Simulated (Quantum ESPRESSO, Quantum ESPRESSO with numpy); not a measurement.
# Band extrema and thermoelectric coefficients of SnO2 (Cassiterite), part 2 of 2

How do electrons and holes move in SnO2 (Cassiterite)? Find the band edges, their curvature and the transport coefficients against doping.

Quantum ESPRESSO 7.5; DFT LDA, scalar-relativistic, plane waves, PseudoDojo norm-conserving pseudopotentials.

So far, gap on the ground-state mesh (eV): step 2 (a first look on a coarse mesh) 1.13.

### 6. Transport from the interpolated bands

Boltzmann transport with one relaxation time: doping only moves the chemical potential, and τ drops out of the Seebeck and Hall coefficients.

This step: DFT LDA, scalar-relativistic, plane waves, PseudoDojo norm-conserving pseudopotentials (Quantum ESPRESSO with numpy post-processing).

Numbers from this step:

| Item | Value |
| --- | --- |
| hole density-of-states mass at 300 K | 1.48 m_e, all valleys |
| electron density-of-states mass at 300 K | 0.192 m_e, all valleys; rough where light |
| gap used | 1.126 eV |

Rigid bands, constant relaxation time; rows that the mesh does not resolve are left out; y agrees with x. Transport, by row, the first 40 of 44 rows:

```
T (K)  doping (cm^-3, + holes)  mu - E_VBM (eV)  S x (uV/K)  S z (uV/K)  sigma/tau x (1/(Ω m s))  sigma/tau z (1/(Ω m s))  kappa_e/tau x (W/(m K s))  kappa_e/tau z (W/(m K s))  S² sigma/tau x (W/(m K² s))  S² sigma/tau z (W/(m K² s))  R_H, B along z (cm³/C)  Lorenz number (1e-8 V²/K²)  conductivity mass (m_e)  minority/majority carriers  mean S with tau ~ 1/DOS (uV/K)
  300                 -1.00e21            2.351        -7.6       -10.6                  6.72e19                  8.02e19                    4.84e14                    5.76e14                       3.89e9                       9.05e9                -0.00619                         2.4                    0.394                    1.40e-41                            -1.4
  300                 -3.00e20            1.779       -16.2       -19.8                  2.55e19                  3.12e19                    1.90e14                    2.31e14                       6.67e9                      1.22e10                  -0.021                        2.48                    0.309                    1.90e-31                            -6.7
  300                 -1.00e20            1.477       -29.9       -31.2                  1.03e19                  1.25e19                    7.51e13                    8.68e13                       9.18e9                      1.22e10                 -0.0628                        2.39                    0.256                    7.00e-26                           -12.3
  300                 -3.00e18            1.147      -195.2        -197                  4.01e17                  4.49e17                    2.34e12                    2.63e12                      1.53e10                      1.74e10                   -2.09                        1.95                    0.203                    8.00e-19                          -148.7
  300                 -1.00e18            1.111      -282.2      -284.9                  1.35e17                  1.51e17                    7.65e11                    8.51e11                      1.08e10                      1.22e10                   -6.25                        1.88                    0.201                    9.90e-18                          -229.7
  300                 -1.00e17            1.048      -476.8      -480.1                  1.36e16                  1.51e16                    7.57e10                    8.37e10                       3.10e9                       3.48e9                   -62.4                        1.85                    0.199                    1.10e-15                          -421.6
  300                  1.00e17            0.158       740.1       741.9                  2.01e15                  1.44e15                    1.11e10                     8.05e9                       1.10e9                       7.90e8                    62.9                        1.85                     1.55                    1.20e-15                           686.4
  300                  1.00e18           0.0983       541.8       543.6                  2.01e16                  1.44e16                    1.11e11                    8.06e10                       5.89e9                       4.24e9                    6.29                        1.85                     1.55                    1.10e-17                           488.2
  300                  3.00e18           0.0695       447.6       449.4                  6.02e16                  4.30e16                    3.33e11                    2.42e11                      1.21e10                       8.69e9                     2.1                        1.85                     1.55                    1.30e-18                           394.1
  300                  1.00e19            0.037       345.3         347                  2.00e17                  1.43e17                    1.11e12                    8.10e11                      2.38e10                      1.72e10                   0.629                        1.87                     1.56                    1.10e-19                           292.3
  300                  3.00e19           0.0049       254.6       256.3                  5.94e17                  4.26e17                    3.37e12                    2.45e12                      3.85e10                      2.80e10                    0.21                         1.9                     1.57                    1.00e-20                           203.1
  300                  1.00e20          -0.0387       163.4       165.1                  1.92e18                  1.38e18                    1.15e13                    8.38e12                      5.12e10                      3.77e10                  0.0629                           2                     1.62                    5.70e-22                           115.8
  300                  3.00e20          -0.0978        96.9        98.9                  5.37e18                  3.90e18                    3.47e13                    2.59e13                      5.03e10                      3.82e10                   0.021                        2.17                     1.73                    1.90e-23                            55.9
  300                  1.00e21          -0.2073        49.7        56.7                  1.52e19                  1.16e19                    1.05e14                    8.41e13                      3.77e10                      3.74e10                 0.00629                        2.33                     2.01                    8.40e-26                            19.4
  600                 -3.00e20            1.774       -33.4       -33.8                  2.56e19                  3.12e19                    3.69e14                    4.49e14                      2.86e10                      3.56e10                 -0.0209                         2.4                    0.308                    5.90e-16                           -12.8
  600                 -1.00e20            1.469       -59.9       -62.1                  1.02e19                  1.22e19                    1.41e14                    1.68e14                      3.66e10                      4.70e10                 -0.0627                         2.3                    0.259                    6.50e-13                           -29.1
  600                 -3.00e19            1.279      -114.5      -117.2                  3.48e18                  4.02e18                    4.37e13                    5.11e13                      4.57e10                      5.53e10                  -0.209                         2.1                    0.231                    8.50e-11                           -76.4
  600                 -1.00e19            1.176      -187.4      -189.9                  1.23e18                  1.40e18                    1.43e13                    1.66e13                      4.31e10                      5.05e10                  -0.627                        1.96                    0.219                     1.90e-9                          -143.4
  600                 -3.00e18            1.095      -281.9      -284.5                  3.77e17                  4.28e17                    4.22e12                    4.88e12                      3.00e10                      3.46e10                   -2.09                        1.88                    0.215                     3.00e-8                          -232.8
  600                 -1.00e18            1.033      -373.7      -376.4                  1.27e17                  1.43e17                    1.40e12                    1.61e12                      1.77e10                      2.03e10                   -6.27                        1.86                    0.213                     3.00e-7                          -322.6
  600                 -1.00e17           0.9119      -570.8      -573.5                  1.27e16                  1.44e16                    1.40e11                    1.61e11                       4.14e9                       4.73e9                   -62.7                        1.85                    0.213                     3.10e-5                          -518.7
  600                  1.00e17           0.3752       837.3       844.4                  1.78e15                  1.31e15                    2.04e10                    1.73e10                       1.24e9                       9.32e8                    63.8                        1.99                     1.74                     3.10e-5                           764.8
  600                  1.00e18            0.256       639.4       646.8                  1.77e16                  1.31e16                    1.92e11                    1.58e11                       7.25e9                       5.46e9                    6.39                        1.86                     1.74                     3.10e-7                           578.3
  600                  3.00e18            0.199       544.9       552.3                  5.32e16                  3.92e16                    5.75e11                    4.75e11                      1.58e10                      1.19e10                    2.13                        1.86                     1.74                     3.40e-8                           483.9
  600                  1.00e19           0.1359       441.7       449.1                  1.77e17                  1.30e17                    1.92e12                    1.58e12                      3.45e10                      2.63e10                   0.639                        1.86                     1.75                     3.10e-9                           380.9
  600                  3.00e19           0.0768       348.5       356.1                  5.28e17                  3.89e17                    5.75e12                    4.77e12                      6.41e10                      4.94e10                   0.213                        1.88                     1.76                    3.20e-10                             288
  600                  1.00e20           0.0068       249.7       257.9                  1.72e18                  1.28e18                    1.91e13                    1.60e13                      1.08e11                      8.51e10                  0.0639                        1.91                     1.79                    2.50e-11                           190.4
  600                  3.00e20          -0.0705       167.4       177.6                  4.92e18                  3.70e18                    5.69e13                    4.86e13                      1.38e11                      1.17e11                  0.0213                           2                     1.87                    1.90e-12                           110.8
  600                  1.00e21          -0.1906        95.2       111.5                  1.42e19                  1.14e19                    1.78e14                    1.62e14                      1.29e11                      1.42e11                 0.00641                        2.17                     2.12                    5.50e-14                            44.1
  900                 -3.00e20            1.766       -50.1       -50.1                  2.54e19                  3.10e19                    5.37e14                    6.49e14                      6.36e10                      7.79e10                 -0.0209                        2.34                     0.31                    1.30e-10                           -20.1
  900                 -1.00e20            1.456       -88.1       -90.5                  1.00e19                  1.20e19                    1.98e14                    2.36e14                      7.77e10                      9.81e10                  -0.063                        2.19                    0.264                     2.10e-8                           -47.5
  900                 -3.00e19            1.253      -156.8        -160                  3.35e18                  3.91e18                    6.01e13                    7.11e13                      8.23e10                      1.00e11                   -0.21                        2.01                    0.239                     9.40e-7                          -109.7
  900                 -1.00e19            1.131      -237.9      -241.2                  1.17e18                  1.35e18                    1.99e13                    2.34e13                      6.60e10                      7.83e10                   -0.63                        1.91                     0.23                     1.40e-5                          -187.6
  900                 -3.00e18            1.023      -336.3      -339.6                  3.56e17                  4.09e17                    5.94e12                    6.97e12                      4.02e10                      4.72e10                    -2.1                        1.87                    0.226                     1.80e-4                          -283.8
  900                 -1.00e18           0.9341      -428.9      -432.3                  1.19e17                  1.37e17                    2.04e12                    2.37e12                      2.20e10                      2.56e10                   -6.29                        1.91                    0.225                      0.0017                            -376
  900                 -1.00e17           0.7646      -586.4      -598.6                  1.40e16                  1.60e16                    8.20e11                    7.43e11                       4.82e9                       5.73e9                   -52.7                        6.01                        -                        0.13                          -560.2
  900                  1.00e17            0.608        38.5      -116.7                  3.62e15                  3.50e15                    2.35e12                    2.23e12                      5370000                     47600000                   -91.4                        71.6                        -                        0.13                          -678.8
  900                  1.00e18           0.4402       677.7       684.1                  1.57e16                  1.23e16                    7.81e11                    8.56e11                       7.23e9                       5.77e9                    5.75                        6.13                     1.93                      0.0018                           226.9
  900                  3.00e18            0.355       603.2       619.2                  4.66e16                  3.63e16                    9.32e11                    9.22e11                      1.69e10                      1.39e10                    2.16                        2.39                     1.96                     2.00e-4                           479.7
  900                  1.00e19           0.2611       502.1       519.2                  1.55e17                  1.21e17                    2.56e12                    2.44e12                      3.90e10                      3.25e10                   0.657                        1.95                     1.97                     1.80e-5                           429.5
```

Mean of the diagonal. Table of Seebeck coefficient by p-type doping:

```
p-type doping (cm^-3)  300 K (μV/K)  600 K (μV/K)  900 K (μV/K)
               1.0e17           741           840         -13.2
               1.0e18           542           642           680
               3.0e18           448           547           608
               1.0e19           346           444           508
               3.0e19           255           351           414
               1.0e20           164           252           314
               3.0e20          97.5           171           227
               1.0e21          52.1           101           146
```

The density of states has structure finer than the step of the table below, so its rows give means over 0.1 eV, whole bins alone (the curve runs from -1.5 to 2.62 eV). Peaks (eV: height): -1.24: 10.0, -1.10: 9.21, -0.84: 12.4.

The density of states by energy, zero at the valence-band maximum; means over each step:

```
energy (eV)  density of states (states/eV/cell)
       -1.4                                6.09
       -1.3                                9.23
       -1.2                                7.38
       -1.1                                8.31
       -1.0                                6.52
       -0.9                                9.86
       -0.8                                11.7
       -0.7                                5.94
       -0.6                                2.86
       -0.5                                2.15
       -0.4                                1.41
       -0.3                               0.902
       -0.2                               0.577
       -0.1                               0.324
        0.0                              0.0650
        0.1                                   0
        0.2                                   0
        0.3                                   0
        0.4                                   0
        0.5                                   0
        0.6                                   0
        0.7                                   0
        0.8                                   0
        0.9                                   0
        1.0                                   0
        1.1                             0.00110
        1.2                              0.0114
        1.3                              0.0207
        1.4                              0.0284
        1.5                              0.0374
        1.6                              0.0440
        1.7                              0.0543
        1.8                              0.0623
        1.9                              0.0690
        2.0                              0.0813
        2.1                              0.0922
        2.2                               0.102
        2.3                               0.109
        2.4                               0.122
        2.5                               0.136
```

The hot, lightly doped rows show conduction by both carriers. Its onset is set by the gap, which a semilocal level does not get right.

Settings: bands on 10×10×16 points, 1241 star functions (5 a point), sums on 60×60×90; no shift of the gap.

The thermal density-of-states mass of electrons, 0.19 mₑ, agrees with 0.20 mₑ from the curvature and the valley count.

### 7. What came out

```
gap                                                      : 1.126 eV, direct
valence-band maximum                                     : Γ
conduction-band minimum                                  : Γ
electron masses (mₑ)                                     : 0.18, 0.203, 0.203
hole masses (mₑ)                                         : 1.26, 1.26, 1.75
Seebeck coefficient at 300 K, p-type 1e19 cm⁻³ (x, y, z) : 345, 345, 347 µV/K
```

SnO2 (Cassiterite) has a direct gap of 1.13 eV at this level, from Γ to Γ, with conductivity masses of 0.20 mₑ (from the curvature) for electrons and 1.4 mₑ for holes. The conduction valley is nearly isotropic. At 1e20 cm⁻³ and 300 K the power factor over τ is larger for holes, by a factor of 4.6; equal relaxation times are assumed, which favours heavy bands. At low doping and high temperature, carriers excited across this gap cut the Seebeck coefficient and raise the Lorenz number. Between 1e17 and 1e18 cm⁻³ the Seebeck coefficient of holes falls by 198 µV/K, the (k/e) ln 10 = 198 µV/K a decade of a non-degenerate gas. The Lorenz number goes from 1.85 there (1.86 for one parabolic band at constant τ) to 2.33 at 1e21 cm⁻³, near the degenerate limit of 2.44, in 1e-8 V²/K². Semilocal functionals usually give gaps that are too small, and light masses that are too light along with them. Spin–orbit coupling is left out, which can shift and split bands of the heavier elements.

Computed beside measured:

| quantity | measured | LDA PseudoDojo norm-conserving, Quantum ESPRESSO |
| --- | --- | --- |
| band gap (least gap) (eV) | 3.6 | 1.13 (-2.47 eV) |

Measured values from pmc:9565917 (2022).

How well it matches: The band gap is off by -2.47 eV. Local and semilocal functionals usually give gaps below the measured ones. Spin-orbit coupling, left out here, can change the gap with such heavy elements. Zero-point and thermal motion shift the measured gap.

Wall times in the study that this comes from, which may hold more runs than are used here (Quantum ESPRESSO's pw.x, LDA, SnO2, 6 atoms, cutoff 84 Ry), all on 4 MPI ranks of Intel Xeon at 2.70GHz, shared host:

| run | k-mesh | dense mesh | wall time |
| --- | --- | --- | --- |
| SCF | 4×4×6 | – | 22 s |
| SCF | 6×6×8 | – | 57 s |
| states at fixed density | 10×10×16 | 10×10×16 | 1.8 min |
| bands at fixed density | – | – | 61 s |

Each time is that of one step. Some steps read the files of earlier runs, which need not all be listed here.

[Launcher and loader lines and one remark on files are left out of these logs.]

[Logs are printed without paths, hosts, clocks, repeated set-up lines and the standing remarks that a program may print on its own settings, such as how far it seeks lower states.]

[Hosts, paths, dates, database ids (printed as entryN), source tags and the programs' standing remarks are cut or masked in the printed files.]
